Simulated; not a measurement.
# CdIn2S4 (Cadmoindite): how G0W0 depends on its starting point

How much of the starting functional survives in the G0W0 gap of CdIn2S4 (Cadmoindite)?

Calculated with an electronic-structure code; G0W0 on several functionals, plane waves, PAW.

In doubt: masses and optical values from hybrid runs of this build are listed as unsure (steps 3, 4), which bears on the screening that GW takes from such a start.

**1. Set-up**

The structure is cubic, space group Fd-3m (No. 227). Conventional cell: a = 10.797 Å, b = 10.797 Å, c = 10.797 Å, α = 90.00°, β = 90.00°, γ = 90.00°. Nearest to Cd lie 4 S at 2.54 Å. Nearest to In lie 6 S at 2.59 Å. S has 1 Cd at 2.54 Å and 3 In at 2.59 Å nearest. Farther neighbours and most contacts between anions are not listed.

The cell and positions come from the Crystallography Open Database and are kept as given unless a step says otherwise. The default PAW set here is soft_2. Its files were made with PBE.

**2. G0W0 on LDA**

G0W0 replaces the xc potential by the self-energy, built once from these orbitals. Only a window of levels is corrected, while the sums run over the empty bands that the input names.

This step: G0W0 on LDA, plane waves, PAW.

The input, input.yaml:

```yaml
crystal:
  lattice:
    - [0.0, 5.3985, 5.3985]
    - [5.3985, 0.0, 5.3985]
    - [5.3985, 5.3985, 0.0]
  atoms:
    - { symbol: Cd, position: [0.0, 0.0, 0.0] }
    - { symbol: Cd, position: [0.25, 0.25, 0.25] }
    - { symbol: In, position: [0.625, 0.625, 0.625] }
    - { symbol: In, position: [0.125, 0.625, 0.625] }
    - { symbol: In, position: [0.625, 0.625, 0.125] }
    - { symbol: In, position: [0.625, 0.125, 0.625] }
    - { symbol: S, position: [0.386, 0.386, 0.386] }
    - { symbol: S, position: [0.408, 0.864, 0.864] }
    - { symbol: S, position: [0.386, 0.386, 0.842] }
    - { symbol: S, position: [0.864, 0.408, 0.864] }
    - { symbol: S, position: [0.842, 0.386, 0.386] }
    - { symbol: S, position: [0.864, 0.864, 0.864] }
    - { symbol: S, position: [0.386, 0.842, 0.386] }
    - { symbol: S, position: [0.864, 0.864, 0.408] }
kpoints:
  mp_grid: { grid: [2, 2, 2] }
hamiltonian:
  xc: lda
scf:
  occupations: { method: fixed }
gw:
  n_empty_bands: 1059
  ecut_chi: 130.0
  qp_bands: [v4, c4]
  qp_kpoints: band_edges
  screening: { model: contour_deformation }
```

Started as:

```
> dft run input.yaml --threads 3 --pin off --max-ram 92160MiB --backend cuda --events-out ev --progress --plain --runs-dir out --devices 1 --max-vram 13GiB
```

Numbers of over 12 decimals in the logs are rounded to 6 here.

The log of the run:

```text
GPUs: using 1 of 1 available (devices: 1).
Engine: dft, x86_64-unknown-linux-gnu
Pseudopotentials: kind: paw
Pseudopotential: Cd, paw, valence charge 20, recommended cutoff 420 eV (normal), Cd.paw
Pseudopotential: In, paw, valence charge 13, recommended cutoff 420 eV (normal), In.paw
Pseudopotential: S, paw, valence charge 6, recommended cutoff 420 eV (normal), S.paw
Functional definition: SPW92
  exchange = slater_x
  correlation = pw_c
device memory: the entry about to start is reckoned to put 4.6 GiB on a device that reports 35.5 GiB free (of which the cap on the GPU budget leaves the run 13.0 GiB)
GPU FFT provider: cuFFT
GPU libraries: cuBLAS 13.8.2, cuFFT 12.4.0, cuSOLVER 12.3.4
Crystal: 14 atoms, lattice volume = 314.666 Å³
Basis set: ecut = 420 eV, 6183 PW (Γ)
Bands: 84, of which v1, the nominal top of the filled ones, is band 70 counted from 1 (69 counted from 0)
Symmetry: 48 space group operations
Space group: Fd-3m (ITA 227), of the structure as read, at distance tolerance 6.8e-5 Å
k-points: 3 of 8
Non-local potential: Cd, projectors of the file, l = 0: 3, l = 1: 2, l = 2: 2, l = 3: 1
Non-local potential: In, projectors of the file, l = 0: 2, l = 1: 2, l = 2: 2, l = 3: 2
Non-local potential: S, projectors of the file, l = 0: 2, l = 1: 2, l = 2: 2
PAW form: soft (Blöchl's): semilocal exchange-correlation on the pseudo side does not see the compensation charge
PAW frozen core: Cd, regenerated for the run's functional, and the local potential with it (the file was generated under x = pbe(κ = 0.804, μ = 0.219515), c = pbe(β = 0.066725))
PAW frozen core: In, regenerated for the run's functional, and the local potential with it (the file was generated under x = pbe(κ = 0.804, μ = 0.219515), c = pbe(β = 0.066725))
PAW frozen core: S, regenerated for the run's functional, and the local potential with it (the file was generated under x = pbe(κ = 0.804, μ = 0.219515), c = pbe(β = 0.066725))
PAW one-centre angular grid: Cd, 590 points (default); XC on 64 Gauss nodes
PAW one-centre angular grid: In, 590 points (default); XC on 64 Gauss nodes
PAW one-centre angular grid: S, 110 points (default); XC on 64 Gauss nodes
Initial density: superposition of atomic densities (neutral atoms: chi_scale 0, normalization atom), corrected by the library's trained network
Initial wavefunctions: pseudopotential atomic-orbital guess
GPU buffer pool allocated for 157464 grid points (all kernels)
GPU transforms: local potential and band sums: pruned to the plane-wave sphere, on 50×54×54
Functional: x = slater, c = lda
SCF iter   1: F=—  HF=-45028.970420 eV  |F-HF|=—  |Δ(HF+E_count)|=         —  Δρ=8.04e-3  dr2=1.53e-1  ethr=1.77e-3  ⟨swp⟩=5.0  Hψ=776  notcnv=0  defer=33
preconditioner: auto → Resta (q_TF=auto, 2.384 Å⁻¹)  ε∞=4.4  [insulator: Δε(μ)=1.116 eV  Ē_g=12.616 eV  n_scr=64 (ndim 8)  ℏωp=23.3 eV  f_vac=0.047  ε∞_Penn≈4.4]
SCF iter   2: F=—  HF=-45028.926904 eV  |F-HF|=—  |Δ(HF+E_count)|=   4.35e-2  Δρ=3.49e-3  dr2=2.94e-2  ethr=1.09e-4  ⟨swp⟩=2.0  Hψ=403  notcnv=0  defer=32
SCF iter   3: F=—  HF=-45028.917480 eV  |F-HF|=—  |Δ(HF+E_count)|=   9.42e-3  Δρ=7.59e-4  dr2=1.29e-3  ethr=2.10e-5  ⟨swp⟩=2.0  Hψ=398  notcnv=0  defer=33
SCF iter   4: F=—  HF=-45028.917188 eV  |F-HF|=—  |Δ(HF+E_count)|=   2.93e-4  Δρ=2.10e-4  dr2=1.28e-4  ethr=9.20e-7  ⟨swp⟩=2.0  Hψ=361  notcnv=0  defer=30
SCF iter   5: F=—  HF=-45028.917182 eV  |F-HF|=—  |Δ(HF+E_count)|=   5.74e-6  Δρ=3.96e-5  dr2=6.96e-6  ethr=9.13e-8  ⟨swp⟩=2.3  Hψ=362  notcnv=0  defer=23
SCF iter   6: F=—  HF=-45028.917184 eV  |F-HF|=—  |Δ(HF+E_count)|=   2.45e-6  Δρ=9.85e-6  dr2=4.74e-7  ethr=4.97e-9  ⟨swp⟩=2.0  Hψ=294  notcnv=0  defer=23
SCF iter   7: F=-45028.917185 eV  HF=-45028.917185 eV  |F-HF|=7.08e-9  |Δ(HF+E_count)|=   1.82e-7  Δρ=2.87e-6  dr2=3.67e-8  ethr=7.14e-11  ⟨swp⟩=12.7  Hψ=1110  notcnv=0
SCF 1 converged in 7 iterations: F = -45028.917185 eV  dr2 = 3.67e-8
  greatest PAW one-centre occupation: 1.000 electrons in one spin orbital (limit 2), on the Cd atom at site 1 (counted from 0), in its partial waves of l = 0
device memory: the entry about to start is reckoned to put 5.6 GiB (of the 5.7 GiB reckoned in all, the device holds 0.1 GiB already) on a device that reports 35.3 GiB free (of which the cap on the GPU budget leaves the run 12.9 GiB)
NSCF: frozen V_eff on 3 k-points
the band table was solved once the SCF had ended and its energy, with any forces and stress, was formed, with the checks that follow a solve (968 applications of the Hamiltonian). They found nothing against the state; the energy, forces and stress were not computed again (output.eigenvalues in the input reference)
device memory: the entry about to start is reckoned to put 9.7 GiB on a device that reports 36.0 GiB free (of which the cap on the GPU budget leaves the run 13.0 GiB)
NSCF: frozen V_eff on 3 k-points
G₀W₀ screening: q 1/3
[... further progress lines ...]
device memory: the entry about to start is reckoned to put 1.4 GiB on a device that reports 50.5 GiB free (of which the cap on the GPU budget leaves the run 13.0 GiB)
NSCF: frozen V_eff on 1 k-points
device memory: the entry about to start is reckoned to put 1.4 GiB on a device that reports 50.7 GiB free (of which the cap on the GPU budget leaves the run 13.0 GiB)
NSCF: frozen V_eff on 1 k-points
SCF converged after 7 iterations
Free energy (F): -45028.917185 eV
Harris-Foulkes:  -45028.917185 eV  (|F-HF|=7.08e-9)
Internal energy: -45028.917185 eV  (E = F + TS)
E sigma→0 (E₀):  -45028.917185 eV
Fermi energy:    6.767296 eV
--- Per-component energies (eV) ---
  E_band       = -1185.018105
  E_kinetic    = 2853.018860
  E_local      = -13928.898625  (includes V_loc(G=0)·N_el)
  E_nonlocal   = 1806.991383
  E_hartree    = 5996.392156
  E_xc         = -1972.991320
  E_vxc        = -1547.199558  (∫ρ·V_xc dr)
  E_paw        = -28521.433172  (= ΣΔE_a)
  E_vpaw       = -2361.716815  (= ΣTr[D̂ρ^β])
  E_aug_tail   = 0.000139  (compensation charges beyond the density's cutoff)
  E_ewald      = -11265.893468
  E_core_change = 3.896863  (= ΣΔE_core)
  E_smearing   = -0.000000  (= −TS)
  E_closure    = 0.000000  (closes the sum)
  Σ components = -45028.917185   (vs F -45028.917185, Δ=0.00e0)
--- Band table (eV) ---
  k-point 0: bands = [... 66 lower, 6.5948, 6.7229, 6.7229, 6.7229, 7.9406, 8.7199, 8.7199, 8.7199, ... 10 higher]
  k-point 1: bands = [... 66 lower, 6.4619, 6.4619, 6.7673, 6.7673, 9.7024, 9.8517, 9.8517, 9.8627, ... 10 higher]
  k-point 2: bands = [... 66 lower, 6.4545, 6.4545, 6.6978, 6.6978, 10.1080, 10.1080, 10.3775, 10.3775, ... 10 higher]
--- G₀W₀: contour deformation, 7 samples at zero and on the imaginary axis and 1 off it, 8 q-points, 1059 empty bands' worth ---
  eigenvalues of the whole cell's RPA ε∞ on this k-mesh (on a slab, of 1 + 4πα/V) = 12.3750, 12.3750, 12.3750; static W/v taken at q = 0 is 0.080808
  bands read: the sum over 1129 bands ends inside a degenerate multiplet in 1 slot, whose members it reads at an even weight; the widest, k=2: bands 1129 to 1130 (counted from 1) at 1/2 each
  gw.qp_kpoints: band_edges: 3 of 3 stored k-points solved, in 1 pass; an edge of the gap read off the rows below is read off those points alone
    ik  band        ε_KS         Σx   Σc(E_QP)       V_xc       Z   E_QP_lin       E_QP  E_QP is
     0    67      6.5948   -19.3614     2.2338   -16.6828  0.7320     6.1440     6.1500  root
     0    68      6.7229   -18.9000     2.2082   -16.2435  0.7315     6.2685     6.2746  root
     0    69      6.7229   -18.9000     2.2082   -16.2435  0.7315     6.2685     6.2746  root
     0    70      6.7229   -18.9000     2.2082   -16.2435  0.7315     6.2685     6.2746  root
     0    71      7.9406   -10.7070    -4.1295   -15.3578  0.7750     8.4686     8.4618  root
     0    72      8.7199    -9.4812    -3.7724   -13.6530  0.7728     9.1231     9.1192  root
     0    73      8.7199    -9.4812    -3.7724   -13.6530  0.7728     9.1231     9.1192  root
     0    74      8.7199    -9.4812    -3.7724   -13.6530  0.7728     9.1231     9.1192  root
     1    67      6.4619   -18.9749     2.2284   -16.3150  0.7345     6.0249     6.0304  root
     1    68      6.4619   -18.9749     2.2284   -16.3150  0.7345     6.0249     6.0304  root
     1    69      6.7673   -19.3045     2.1789   -16.6931  0.7338     6.3294     6.3349  root
     1    70      6.7673   -19.3045     2.1789   -16.6931  0.7338     6.3294     6.3349  root
     1    71      9.7024   -10.1198    -4.2984   -14.9637  0.7636    10.2563    10.2478  root
     1    72      9.8517   -10.0654    -4.2246   -14.7982  0.7620    10.3671    10.3598  root
     1    73      9.8517   -10.0654    -4.2246   -14.7982  0.7620    10.3671    10.3598  root
     1    74      9.8627    -8.4045    -4.3025   -13.1935  0.7711    10.3554    10.3491  root
     2    67      6.4545   -19.0703     2.2028   -16.4351  0.7350     6.0165     6.0221  root
     2    68      6.4545   -19.0703     2.2028   -16.4351  0.7350     6.0165     6.0221  root
     2    69      6.6978   -19.0702     2.2007   -16.4273  0.7323     6.2497     6.2555  root
     2    70      6.6978   -19.0702     2.2007   -16.4273  0.7323     6.2497     6.2555  root
     2    71     10.1080   -10.7336    -4.2593   -15.5137  0.7578    10.6367    10.6288  root
     2    72     10.1080   -10.7336    -4.2593   -15.5137  0.7578    10.6367    10.6288  root
     2    73     10.3775   -10.5267    -4.3289   -15.3882  0.7544    10.9187    10.9100  root
     2    74     10.3775   -10.5267    -4.3289   -15.3882  0.7544    10.9187    10.9100  root
```

Run time: 35 s. Hardware: 1 × NVIDIA H100 80GB HBM3 (shared by 6 runs) with 3 threads of AMD EPYC 7R13 (Zen 3), shared host; peak memory 2.3 GiB; 41 s of CPU time.

Numbers from this step:

* bands summed: 1129
* RPA ε∞ on this mesh (eigenvalues): 12.37, 12.37, 12.37
* plane waves in the screening matrix: 1067
* q-points in the mesh: 8
* G0W0 gap on the mesh: 2.127 eV
* k of the valence top: 0, 0, -0.5
* k of the conduction bottom: 0, 0, 0
* starting gap on the mesh: 1.173 eV
* Z at the valence top: 0.7338
* Z at the conduction bottom: 0.7750
* least direct G0W0 gap on the computed points: 2.187 eV

The gap on the mesh goes from 1.17 eV to 2.13 eV, a correction of +0.95 eV. Between the two edge states, bare exchange in place of the xc potential would open the gap by 7.26 eV, and correlation takes back 6.31 eV.

**3. G0W0 on HSE06**

The same correction from a different start measures what one shot leaves open.

This step: G0W0 on HSE06, plane waves, PAW.

Edit input.yaml of step 2 so:

```diff
@@ -23,3 +23,3 @@
 hamiltonian:
-  xc: lda
+  xc: hse06
 scf:
```

The log of the run:

```text
GPUs: using 1 of 1 available (devices: 1).
[...]
davidson cushion auto → on  (no smearing: the cushion is to keep the highest requested band from converging to the state above it; pin scf.eigensolver.cushion to override)
[...]
GPU FFT provider: cuFFT
GPU libraries: cuBLAS 13.8.2, cuFFT 12.4.0, cuSOLVER 12.3.4
Crystal: 14 atoms, lattice volume = 314.666 Å³
Basis set: ecut = 420 eV, 6183 PW (Γ)
Bands: 84, of which v1, the nominal top of the filled ones, is band 70 counted from 1 (69 counted from 0)
[... 1 set-up line as in the run before ...]
[...]
k-points: 3 of 8
[...]
GPU buffer pool allocated for 157464 grid points (all kernels)
[...]
SCF iter   1: F=—  HF=-46124.577663 eV  |F-HF|=—  |Δ(HF+E_count)|=         —  Δρ=1.16e-3  dr2=3.93e-3  ethr=1.77e-3  ⟨swp⟩=11.7  Hψ=1229  notcnv=0
[...]
SCF iter   3: F=-46124.583848 eV  HF=-46124.583543 eV  |F-HF|=3.05e-4  |Δ(HF+E_count)|=   1.64e-4  Δρ=3.20e-4  dr2=2.14e-4  ethr=1.29e-6  ⟨swp⟩=4.3  Hψ=670  notcnv=0
SCF 1 stopped early in 3 iterations: F = -46124.583848 eV  dr2 = 2.14e-4
[...]
GPU FFT provider: cuFFT
GPU libraries: cuBLAS 13.8.2, cuFFT 12.4.0, cuSOLVER 12.3.4
[...]
GPU buffer pool allocated for 157464 grid points (all kernels)
[...]
Free energy (F): -46153.122933 eV
Frozen-core exchange: fock
[...]
Internal energy: -46153.122933 eV  (E = F + TS)
E sigma→0 (E₀):  -46153.122933 eV
Fermi energy:    6.365572 eV
[...]
--- Band table (eV) ---
  k-point 0: bands = [... 66 lower, 6.1681, 6.3170, 6.3170, 6.3170, 8.9122, 9.4794, 9.4794, 9.4794, ... 2 higher]
  k-point 1: bands = [... 66 lower, 6.0666, 6.0666, 6.3656, 6.3656, 10.6172, 10.7047, 10.7047, 10.7422, ... 2 higher]
  k-point 2: bands = [... 66 lower, 6.0612, 6.0612, 6.2902, 6.2902, 10.9920, 10.9920, 11.2449, 11.2449, ... 2 higher]
  guard bands above this table: 8 of the run's 84 bands. The solve was not asked for them (output.publish_guard_bands: true or output.eigenvalues: true publishes all)
[...]
0    67      6.1681   -19.3509     2.0548   -17.0675  0.7772     5.9389     5.9395  root
     0    68      6.3170   -18.9278     2.0290   -16.6553  0.7770     6.0728     6.0736  root
     0    69      6.3170   -18.9278     2.0290   -16.6553  0.7770     6.0728     6.0736  root
     0    70      6.3170   -18.9278     2.0290   -16.6553  0.7770     6.0728     6.0736  root
     0    71      8.9122   -10.0234    -3.9777   -14.0506  0.8145     8.9617     8.9617  root
     0    72      9.4794    -8.7346    -3.6503   -12.4354  0.8151     9.5299     9.5299  root
     0    73      9.4794    -8.7346    -3.6503   -12.4354  0.8151     9.5299     9.5299  root
     0    74      9.4794    -8.7346    -3.6503   -12.4354  0.8151     9.5299     9.5299  root
[...]
2    71     10.9920   -10.0913    -4.0642   -14.2858  0.8019    11.1224    11.1222  root
     2    72     10.9920   -10.0913    -4.0642   -14.2858  0.8019    11.1224    11.1222  root
     2    73     11.2449    -9.9408    -4.0758   -14.1674  0.7996    11.3960    11.3956  root
     2    74     11.2449    -9.9408    -4.0758   -14.1674  0.7996    11.3960    11.3956  root
```

Run time: 87 s. Hardware: 1 × NVIDIA H100 80GB HBM3 (shared by 6 runs) with 3 threads; peak memory 2.5 GiB; 2 min of CPU time.

Numbers from this step:

- bands summed: 1129
- RPA ε∞ on this mesh (eigenvalues): 6.359, 6.359, 6.359
- plane waves in the screening matrix: 1067
- q-points in the mesh: 8
- G0W0 gap on the mesh: 2.824 eV
- k of the valence top: 0, 0, -0.5
- k of the conduction bottom: 0, 0, 0
- starting gap on the mesh: 2.547 eV
- Z at the valence top: 0.7786
- Z at the conduction bottom: 0.8145
- least direct G0W0 gap on the computed points: 2.888 eV

Against the run with 2×2×2 mesh, 1059 empty bands, screening to 130 eV on LDA, the gap moves by +0.70 eV, while the start moved by +1.37 eV.

**4. G0W0 on PBE0**

This step: G0W0 on PBE0, plane waves, PAW.

Edit input.yaml of step 3 so:

```diff
@@ -23,3 +23,3 @@
 hamiltonian:
-  xc: hse06
+  xc: pbe0
 scf:
```

The log of the run:

```text
GPUs: using 1 of 1 available (devices: 1).
[...]
GPU FFT provider: cuFFT
GPU libraries: cuBLAS 13.8.2, cuFFT 12.4.0, cuSOLVER 12.3.4
Crystal: 14 atoms, lattice volume = 314.666 Å³
Basis set: ecut = 420 eV, 6183 PW (Γ)
Bands: 84, of which v1, the nominal top of the filled ones, is band 70 counted from 1 (69 counted from 0)
[... 1 set-up line as in the run before ...]
[...]
k-points: 3 of 8
[...]
0    73      9.8111    -8.6970    -3.5704   -12.0695  0.8280     9.6135     9.6132  root
     0    74      9.8111    -8.6970    -3.5704   -12.0695  0.8280     9.6135     9.6132  root
[...]
2    71     11.3420   -10.0638    -3.9713   -13.9147  0.8155    11.2218    11.2217  root
     2    72     11.3420   -10.0638    -3.9713   -13.9147  0.8155    11.2218    11.2217  root
     2    73     11.6055    -9.9028    -3.9773   -13.7715  0.8135    11.4970    11.4969  root
     2    74     11.6055    -9.9028    -3.9773   -13.7715  0.8135    11.4970    11.4969  root
[key lines of the parts left out:]
Free energy (F): -46150.587226 eV
Fermi energy:    5.991087 eV
```

It took 91 s on 1 × NVIDIA H100 80GB HBM3 (shared by 6 runs) with 3 threads; peak memory 2.4 GiB; 1.8 min of CPU time.

Numbers from this step:

| Item | Value |
| --- | --- |
| bands summed | 1129 |
| RPA ε∞ on this mesh (eigenvalues) | 5.640, 5.640, 5.640 |
| plane waves in the screening matrix | 1067 |
| G0W0 gap on the mesh | 3.023 eV |
| k of the valence top | 0, 0, -0.5 |
| k of the conduction bottom | 0, 0, 0 |
| starting gap on the mesh | 3.237 eV |
| least direct G0W0 gap on the computed points | 3.089 eV |

Against the run with 2×2×2 mesh, 1059 empty bands, screening to 130 eV on HSE06, the gap moves by +0.20 eV, while the start moved by +0.69 eV.

**5. Side by side**

All on the 2×2×2 mesh with 1059 empty bands and screening to 130 eV. Times are wall times on 1 × NVIDIA H100 80GB HBM3 (shared by 6 runs) with 3 threads of AMD EPYC 7R13 (Zen 3), shared host, good to a factor of about two.

```
start  starting gap (eV)  shift (eV)  G0W0 gap (eV)  RPA ε∞ (harmonic mean)  Z (valence, conduction)  time
  LDA               1.17       +0.95           2.13                   12.37               0.73, 0.78  35 s
HSE06               2.55       +0.28           2.82                    6.36               0.78, 0.81  87 s
 PBE0               3.24       −0.21           3.02                    5.64               0.79, 0.83  91 s
```

How the two edges are built up, in eV (the quasiparticle level is the starting level plus Σx plus Σc less Vxc):

```
  run               edge  start      Σx     Σc     Vxc     Z    QP
  LDA        valence top   6.77  -19.30   2.18  -16.69  0.73  6.33
  LDA  conduction bottom   7.94  -10.71  -4.13  -15.36  0.78  8.46
HSE06        valence top   6.37  -19.30   2.01  -17.06  0.78  6.14
HSE06  conduction bottom   8.91  -10.02  -3.98  -14.05  0.81  8.96
 PBE0        valence top   5.99  -19.31   1.91  -17.44  0.79  6.03
 PBE0  conduction bottom   9.23  -10.01  -3.90  -13.73  0.83  9.05
```

For a hybrid start, Vxc holds its share of exact exchange.

**6. Summary of results**

```yaml
g0w0_lda: 2.13 eV (start 1.17 eV)
g0w0_hse06: 2.82 eV (start 2.55 eV)
g0w0_pbe0: 3.02 eV (start 3.24 eV)
known_limits: not at the basis limit; no spin-orbit coupling; coarse k mesh
```

What this shows: The starting gaps span 2.06 eV and the G0W0 gaps 0.90 eV. Between LDA and PBE0, 0.90 eV of the 2.06 eV survives, 43 %. PBE0 screens less than LDA (ε∞ 5.64 against 12.37). Of the 0.90 eV by which its G0W0 gap is higher, the correlation part gives +0.51 eV, and exchange with the one-particle terms, which follow the orbitals, +0.39 eV. On PBE0 the correction is negative: that start lies above its own G0W0 value. The smallest correction, −0.21 eV, is on PBE0, the start nearest to reproducing itself, though another is as near within the errors. Bands and cutoff are finite, so the gap is not at the basis limit. The miss can reach some tenths of an eV and take either sign; the mesh is an error of its own. The 2×2×2 mesh is coarse for this cell (its supercell is 15 Å along the shortest edge). The RPA ε∞ on it, from the LDA start, is 12.37; such meshes misread the long-range screening, most where the gap is narrow. The program warns that the mesh is coarse for exact exchange, which bears on the hybrid start's gap. The many-body steps are scalar-relativistic: spin-orbit coupling is not in them.

[Paths, hosts, dates, memory and timing lines, banners, echoed tables and standing remarks are left out of the program output.]

[Logs are printed without paths, hosts, clocks, repeated set-up lines and the standing remarks that a program may print on its own settings, such as how far it seeks lower states.]

[Runs of the session that timed out or met a known fault of the program may be left out.]

[Cells called generated may have been cut or substituted from an entry of the Crystallography Open Database or the Materials Project.]

[Hosts, paths, dates, database ids (printed as entryN), source tags and the programs' standing remarks are cut or masked in the printed files.]
